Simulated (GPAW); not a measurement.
# Anisotropy of CrN

One collinear state of CrN is converged, and its anisotropy computed from it.

Calculated with GPAW 26.7.0; revPBE; plane waves with GPAW's PAW setups, scalar-relativistic.

This is a report of a sequence of runs, with most program output left out.

### Step 1. The starting structure

It takes space group F-43m (No. 216, cubic). The conventional cell has a = 4.400 Å, b = 4.400 Å, c = 4.400 Å, α = 90.00°, β = 90.00°, γ = 90.00°. Cr has 4 N at 1.91 Å nearest. N has 4 Cr at 1.91 Å nearest. Farther neighbours and most contacts between anions are not listed.

Structure file:

```cif
data_structure
_symmetry_space_group_name_H-M 'F-43m'
_symmetry_Int_Tables_number 216
_cell_length_a 4.3997
_cell_length_b 4.3997
_cell_length_c 4.3997
_cell_angle_alpha 90.000
_cell_angle_beta 90.000
_cell_angle_gamma 90.000
_cell_volume 85.17
loop_
_atom_site_label
_atom_site_type_symbol
_atom_site_symmetry_multiplicity
_atom_site_Wyckoff_symbol
_atom_site_fract_x
_atom_site_fract_y
_atom_site_fract_z
_atom_site_occupancy
Cr1 Cr 4 d 0.25000 0.25000 0.75000 1
N1 N 4 a 0.00000 0.00000 0.00000 1
```

The cell comes from a database of computed structures and need not be the stable phase.

The settings of this session are not all sound (see the inputs), so it shows what such settings give, not the properties of the crystal.

### Step 2. Ground-state run

All later steps read the density of this run.

The input, order1.py:

```python
import json
import numpy as np
from ase import Atoms
from ase.parallel import paropen, parprint
from gpaw import GPAW

atoms = Atoms(['Cr', 'N'],
    cell=[[0.0, 2.19985822, 2.19985822],
         [2.19985822, 0.0, 2.19985822],
         [2.19985822, 2.19985822, 0.0]],
    scaled_positions=[[0.25, 0.25, 0.25],
         [0.0, 0.0, 0.0]],
    pbc=True,
    magmoms=[3.0, 0.0])
atoms.calc = GPAW(mode={'name': 'pw', 'ecut': 700},
    xc='revPBE',
    kpts={'size': (8, 8, 8), 'gamma': True},
    occupations={'name': 'fermi-dirac', 'width': 0.2},
    convergence={'density': 1e-05, 'energy': 1e-05},
    maxiter=200,
    symmetry={'tolerance': 1e-4},
    txt='order1.txt')
e = atoms.get_potential_energy(force_consistent=True)
res = {'free_energy': e, 'energy_sigma0': atoms.get_potential_energy(), 'fermi_energy': atoms.calc.get_fermi_level()}
res['moments'] = atoms.get_magnetic_moments().tolist()
res['total'] = atoms.get_magnetic_moment()
parprint('site moments (muB):', np.round(res['moments'], 3))
parprint(f"total moment: {res['total']:.3f} muB")
parprint(f'free energy: {e:.6f} eV')
atoms.calc.write('order1.gpw')
with paropen('results.json', 'w') as f:
    json.dump(res, f)
```

Command:

```
$ OMP_NUM_THREADS=1 python3 order1.py > order1.log
```

The job ended after 13 s (1 MPI rank of Arm Neoverse V2, shared host; peak memory 0.16 GiB).

This step gave:

```yaml
magnetization: 1.840 μB
final_state: ferromagnetic
largest_moment: 1.824 μB
```

After 13 cycles the largest moment stands at 1.82 μB.

### Step 3. More states at fixed density

The steps that follow sum over empty states, which the ground-state run does not converge; 17 states a spin are converged here at the frozen density and written with their wave functions.

It starts from the saved density of the lowest of the states tried.

The input, nscf.py:

```python
from gpaw import GPAW

calc = GPAW('order1.gpw').fixed_density(
    kpts={'size': (12, 12, 12), 'gamma': True},
    nbands=21,
    convergence={'bands': 17, 'eigenstates': 1e-9},
    eigensolver='ppcg',
    parallel={'domain': 1},
    txt='nscf.txt')
calc.write('nscf.gpw', mode='all')
```

Command:

```
$ OMP_NUM_THREADS=1 python3 nscf.py > nscf.log
```

The job ended after 33 s (1 MPI rank; peak memory 0.22 GiB).

### Step 4. Magnetocrystalline anisotropy

Spin–orbit coupling is added in the basis of the saved states for each direction of the moments. The change in the band energy is the anisotropy energy, with no new self-consistent run.

The input, anisotropy.py:

```python
import json
import numpy as np
from ase.parallel import paropen, parprint
from gpaw import GPAW
from gpaw.spinorbit import soc_eigenstates

calc = GPAW('nscf.gpw')
angles = [[90.0, 90.0], [125.2644, 45.0], [135.0, 0.0], [108.9691, 69.8961]]  # theta, phi in degrees
res = {'rows': []}
for scale in [1.0, 0.5, 2.0]:
    e0 = None
    for theta, phi in angles:
        soc = soc_eigenstates(calc, n2=17, scale=scale, theta=theta, phi=phi)
        e = soc.calculate_band_energy()
        e0 = e if e0 is None else e0
        orbital = soc.get_orbital_magnetic_moments()
        res['rows'].append([scale, theta, phi, 1000 * (e - e0), orbital.tolist()])
        parprint(f'scale {scale} theta {theta:6.1f} phi {phi:6.1f}  dE = {1000 * (e - e0):9.4f} meV  |L| =', np.round(np.linalg.norm(orbital, axis=1), 4))
with paropen('results.json', 'w') as f:
    json.dump(res, f)
```

Command:

```
$ OMP_NUM_THREADS=1 python3 anisotropy.py > anisotropy.log
```

It took 34 s on 1 MPI rank; peak memory 0.33 GiB.

Directions, in the order of the table (indices of the conventional cell): [001]; [111]; [110]; 0.50 of the way from [001] to [111].

Theta from the Cartesian z axis, phi from x; spin up lies along the direction. Anisotropy, by row:

```
spin-orbit scale  theta (degrees)  phi (degrees)  band energy less the first direction's (meV a cell)  orbital moment of atom 1 along the direction (μB)  sum of orbital moments along the direction (μB a cell)
               1               90             90                                                    0                                          -0.005569                                               -0.005386
               1            125.3             45                                                    0                                          -0.005568                                               -0.005386
               1              135              0                                                    0                                          -0.005568                                               -0.005386
               1              109           69.9                                                    0                                          -0.005568                                               -0.005386
             0.5               90             90                                                    0                                          -0.002825                                               -0.002735
             0.5            125.3             45                                                    0                                          -0.002825                                               -0.002735
             0.5              135              0                                                    0                                          -0.002825                                               -0.002735
             0.5              109           69.9                                                    0                                          -0.002825                                               -0.002735
               2               90             90                                                    0                                           -0.01082                                                -0.01044
               2            125.3             45                                             -7.34e-4                                           -0.01082                                                -0.01044
               2              135              0                                             -5.51e-4                                           -0.01082                                                -0.01044
               2              109           69.9                                             -3.92e-4                                           -0.01082                                                -0.01044
```

### Step 5. Results

* state: ferromagnetic
* largest site moment: 1.82 μB
* spread of the directions' energies: 0 meV a cell

About the ferromagnetic state the directions differ by 0 meV a cell. So small a difference was not tested against the mesh, and no easy axis is named.

[Logs and program files are shortened in this print: banners, set-up blocks, solver, clock and traceback lines can be left out without a mark of their own.]

[Logs are printed without paths, hosts, clocks, repeated set-up lines and the standing remarks that a program may print on its own settings, such as how far it seeks lower states.]

[Hosts, paths, dates, database ids (printed as entryN), source tags and the programs' standing remarks are cut or masked in the printed files.]

[Where a cell is said to come from a database of computed structures, the database is the Materials Project.]
